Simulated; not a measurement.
**Magnetic state of FeBiO3 from several starts**

Aim: find out whether FeBiO3 carries moments, and which collinear order costs least.

Method: PBEsol; plane-wave spin-polarised DFT, collinear, default PAW files, self-consistent single point.

This is a report of a sequence of runs, with most program output left out.

## 1. The structure

Symmetry: R3c, No. 161, trigonal system. Conventional cell: a = 5.588 Å, b = 5.588 Å, c = 13.867 Å, α = 90.00°, β = 90.00°, γ = 120.00°. Nearest to Fe lie 6 O at 1.94 to 2.12 Å. Nearest to Bi lie 6 O at 2.31 to 2.52 Å. O has 2 Fe at 1.94 to 2.12 Å and 2 Bi at 2.31 to 2.52 Å nearest. Farther neighbours and most contacts between anions are not listed.

Structure file:

```cif
data_structure
_symmetry_space_group_name_H-M 'R3c:H'
_symmetry_Int_Tables_number 161
_cell_length_a 5.5876
_cell_length_b 5.5876
_cell_length_c 13.8670
_cell_angle_alpha 90.000
_cell_angle_beta 90.000
_cell_angle_gamma 120.000
_cell_volume 374.94
loop_
_atom_site_label
_atom_site_type_symbol
_atom_site_symmetry_multiplicity
_atom_site_Wyckoff_symbol
_atom_site_fract_x
_atom_site_fract_y
_atom_site_fract_z
_atom_site_occupancy
Fe1 Fe 6 a 0.66667 0.33333 0.11213 1
Bi1 Bi 6 a 0.00000 0.00000 0.00000 1
O1 O 18 b 0.43100 0.98800 0.04570 1
```

## 2. Order 1, typed as ferro ++

The density is converged from the given moments; the state reached depends on that start.

All moments start parallel, the simplest order.

Contents of input.yaml:

```yaml
crystal:
  lattice:
    - [2.7938, 1.6130011821, 4.6223333333]
    - [-2.7938, 1.6130011821, 4.6223333333]
    - [0.0, -3.2260023641, 4.6223333333]
  atoms:
    - { symbol: Fe, position: [0.2212, 0.2212, 0.2212], spin: 4.0 }
    - { symbol: Fe, position: [0.7212, 0.7212, 0.7212], spin: 4.0 }
    - { symbol: Bi, position: [0.0, 0.0, 0.0] }
    - { symbol: Bi, position: [0.5, 0.5, 0.5] }
    - { symbol: O, position: [0.3973, 0.5233, 0.9423] }
    - { symbol: O, position: [0.9423, 0.3973, 0.5233] }
    - { symbol: O, position: [0.5233, 0.9423, 0.3973] }
    - { symbol: O, position: [0.4423, 0.0233, 0.8973] }
    - { symbol: O, position: [0.0233, 0.8973, 0.4423] }
    - { symbol: O, position: [0.8973, 0.4423, 0.0233] }
magnetization:
  spin_polarized: true
kpoints:
  mp_grid: { grid: [8, 8, 8] }
hamiltonian:
  xc: pbesol
scf:
  occupations: { method: fermi_dirac, width: 0.05 }
  lower_state_search: "off"
checkpoint:
  write: ground.run
  compress: false
  write_wavefunctions: false
  write_every: 100000
```

On the command line:

```
$ dft run input.yaml --threads 8 --pin off --max-ram 15360MiB --backend cpu --events-out ev --progress --plain --runs-dir out
```

Run time: 24 s. Hardware: 8 threads of Arm Neoverse V1, shared host; peak memory 1.1 GiB; 3.1 min of CPU time.

Site moment by atom:

```csv
atom,site moment (μB)
Fe1,3.13
Fe2,3.13
Bi3,0.01
Bi4,0.01
O5,0.14
O6,0.14
O7,0.14
O8,0.14
O9,0.14
O10,0.14
```

The run ends ferromagnetic, with moments up to 3.13 μB.

## 3. Order 2, typed as antiferro +−

Now an order with opposed moments, at the same cutoff and smearing.

Changes to input.yaml since step 2:

```diff
@@ -7,3 +7,3 @@
     - { symbol: Fe, position: [0.2212, 0.2212, 0.2212], spin: 4.0 }
-    - { symbol: Fe, position: [0.7212, 0.7212, 0.7212], spin: 4.0 }
+    - { symbol: Fe, position: [0.7212, 0.7212, 0.7212], spin: -4.0 }
     - { symbol: Bi, position: [0.0, 0.0, 0.0] }
```

Elapsed: 29 s, on 8 threads; peak memory 1.3 GiB; 3.8 min of CPU time.

Site moment by atom:

```csv
atom,site moment (μB)
Fe1,3.43
Fe2,-3.43
Bi3,0.00
Bi4,0.00
O5,0.06
O6,0.06
O7,0.06
O8,-0.06
O9,-0.06
O10,-0.06
```

The run ends antiferromagnetic, with moments up to 3.43 μB, 63.4 meV an atom below the first run in free energy.

## 4. Start 3: antiferro q=(0,1/2,1/2) +−+−

Wavevectors q are in fractions of the reciprocal vectors of the first cell as typed.

This order needs a doubled cell of 20 atoms.

Contents of input.yaml:

```yaml
crystal:
  lattice:
    - [2.7938, 1.6130011821, 4.6223333333]
    - [-5.5876, 3.2260023642, 9.2446666666]
    - [-2.7938, -1.613001182, 9.2446666666]
  atoms:
    - { symbol: Fe, position: [0.2212, 0.0, 0.2212], spin: 4.0 }
    - { symbol: Fe, position: [0.2212, 0.5, 0.2212], spin: -4.0 }
    - { symbol: Fe, position: [0.7212, 0.0, 0.7212], spin: 4.0 }
    - { symbol: Fe, position: [0.7212, 0.5, 0.7212], spin: -4.0 }
    - { symbol: Bi, position: [0.0, 0.0, 0.0] }
    - { symbol: Bi, position: [0.0, 0.5, 0.0] }
    - { symbol: Bi, position: [0.5, 0.0, 0.5] }
    - { symbol: Bi, position: [0.5, 0.5, 0.5] }
    - { symbol: O, position: [0.3973, 0.7905, 0.9423] }
    - { symbol: O, position: [0.3973, 0.2905, 0.9423] }
    - { symbol: O, position: [0.9423, 0.937, 0.5233] }
    - { symbol: O, position: [0.9423, 0.437, 0.5233] }
    - { symbol: O, position: [0.5233, 0.2725, 0.3973] }
    - { symbol: O, position: [0.5233, 0.7725, 0.3973] }
    - { symbol: O, position: [0.4423, 0.563, 0.8973] }
    - { symbol: O, position: [0.4423, 0.063, 0.8973] }
    - { symbol: O, position: [0.0233, 0.2275, 0.4423] }
    - { symbol: O, position: [0.0233, 0.7275, 0.4423] }
    - { symbol: O, position: [0.8973, 0.2095, 0.0233] }
    - { symbol: O, position: [0.8973, 0.7095, 0.0233] }
magnetization:
  spin_polarized: true
kpoints:
  mp_grid: { grid: [8, 4, 8] }
hamiltonian:
  xc: pbesol
scf:
  occupations: { method: fermi_dirac, width: 0.05 }
  lower_state_search: "off"
checkpoint:
  write: ground.run
  compress: false
  write_wavefunctions: false
  write_every: 100000
```

Elapsed: 68 s, on 8 threads; peak memory 3.5 GiB.

Site moment by atom:

```csv
atom,site moment (μB)
Fe1,3.46
Fe2,-3.46
Fe3,3.46
Fe4,-3.46
Bi5,0.00
Bi6,0.00
Bi7,0.00
Bi8,0.00
O9,-0.07
O10,0.07
O11,0.17
O12,-0.17
O13,-0.07
O14,0.07
O15,-0.17
O16,0.17
O17,0.07
O18,-0.07
O19,-0.07
O20,0.07
```

The run ends antiferromagnetic, with moments up to 3.46 μB, 40.7 meV an atom below the first run in free energy.

## 5. Run 4 (antiferro q=(0,0,1/2) +−+−)

A self-consistent run from these starting moments shows which magnetic state they lead to.

The cell is doubled to 20 atoms to hold this order.

This run holds the same structure in another cell (b 11.274 → 5.637 Å, c 9.791 → 11.274 Å, α 29.7 → 59.4°, β 54.1 → 59.4°).

Contents of input.yaml:

```yaml
crystal:
  lattice:
    - [2.7938, 1.6130011821, 4.6223333333]
    - [-2.7938, 1.6130011821, 4.6223333333]
    - [0.0, -6.4520047282, 9.2446666666]
  atoms:
    - { symbol: Fe, position: [0.2212, 0.2212, 0.1106], spin: 4.0 }
    - { symbol: Fe, position: [0.2212, 0.2212, 0.6106], spin: -4.0 }
    - { symbol: Fe, position: [0.7212, 0.7212, 0.3606], spin: 4.0 }
    - { symbol: Fe, position: [0.7212, 0.7212, 0.8606], spin: -4.0 }
    - { symbol: Bi, position: [0.0, 0.0, 0.0] }
    - { symbol: Bi, position: [0.0, 0.0, 0.5] }
    - { symbol: Bi, position: [0.5, 0.5, 0.25] }
    - { symbol: Bi, position: [0.5, 0.5, 0.75] }
    - { symbol: O, position: [0.3973, 0.5233, 0.47115] }
    - { symbol: O, position: [0.3973, 0.5233, 0.97115] }
    - { symbol: O, position: [0.9423, 0.3973, 0.26165] }
    - { symbol: O, position: [0.9423, 0.3973, 0.76165] }
    - { symbol: O, position: [0.5233, 0.9423, 0.19865] }
    - { symbol: O, position: [0.5233, 0.9423, 0.69865] }
    - { symbol: O, position: [0.4423, 0.0233, 0.44865] }
    - { symbol: O, position: [0.4423, 0.0233, 0.94865] }
    - { symbol: O, position: [0.0233, 0.8973, 0.22115] }
    - { symbol: O, position: [0.0233, 0.8973, 0.72115] }
    - { symbol: O, position: [0.8973, 0.4423, 0.01165] }
    - { symbol: O, position: [0.8973, 0.4423, 0.51165] }
magnetization:
  spin_polarized: true
kpoints:
  mp_grid: { grid: [8, 8, 4] }
hamiltonian:
  xc: pbesol
scf:
  occupations: { method: fermi_dirac, width: 0.05 }
  lower_state_search: "off"
checkpoint:
  write: ground.run
  compress: false
  write_wavefunctions: false
  write_every: 100000
```

Elapsed: 2.2 min, on 8 threads; peak memory 4.7 GiB.

The run ends antiferromagnetic, with moments up to 3.46 μB, 29.4 meV an atom below the first run in free energy.

## 6. The states side by side

Lowest of the starts tried; no proof of the ground state. Ranking, by row:

```csv
typed order,final state,order kept,energy over the lowest (meV an atom),energy (meV a magnetic atom),largest moment (μB),net moment (μB a cell),atoms
antiferro +-,antiferromagnetic,yes,0,0,3.428,0,10
"antiferro q=(0,1/2,1/2) +-+-",antiferromagnetic,yes,22.76,113.8,3.458,0,20
"antiferro q=(0,0,1/2) +-+-",antiferromagnetic,yes,33.99,170,3.458,0,20
ferro ++,ferromagnetic,yes,63.44,317.2,3.128,7.966,10
```

## 7. What came out

| Item | Value |
| --- | --- |
| lowest state found | antiferromagnetic (typed antiferro +−) |
| largest site moment in that state | 3.43 μB |
| net moment a cell in that state | 0 μB |
| next state | antiferromagnetic, 114 meV a magnetic atom higher |

Of the runs that finished, the antiferromagnetic state from the start «antiferro +−» lies lowest, with moments up to 3.43 μB, 114 meV a magnetic atom below the next, another antiferromagnetic state. The moment on Fe1 and its copies runs from 3.13 to 3.46 μB over the orders, a modest change.

To bear in mind: Only free energies at a smearing of 0.05 eV are compared; with states at the Fermi level the differences shift at zero width. Only 4 distinct end states were reached, which is no proof of the ground state: further patterns and wavevectors are not in the ranking. The cell is a database entry; whether it is the phase that this substance takes at low temperature was not checked, so the results belong to this structure alone. The program's own search for lower states was off in the run that this rests on.

[Logs and program files are shortened in this print: banners, set-up blocks, solver, clock and traceback lines can be left out without a mark of their own.]

[Logs are printed without paths, hosts, clocks, repeated set-up lines and the standing remarks that a program may print on its own settings, such as how far it seeks lower states.]

[Hosts, paths, dates, database ids (printed as entryN), source tags and the programs' standing remarks are cut or masked in the printed files.]

[Where a cell is said to come from a database of computed structures, the database is the Materials Project.]
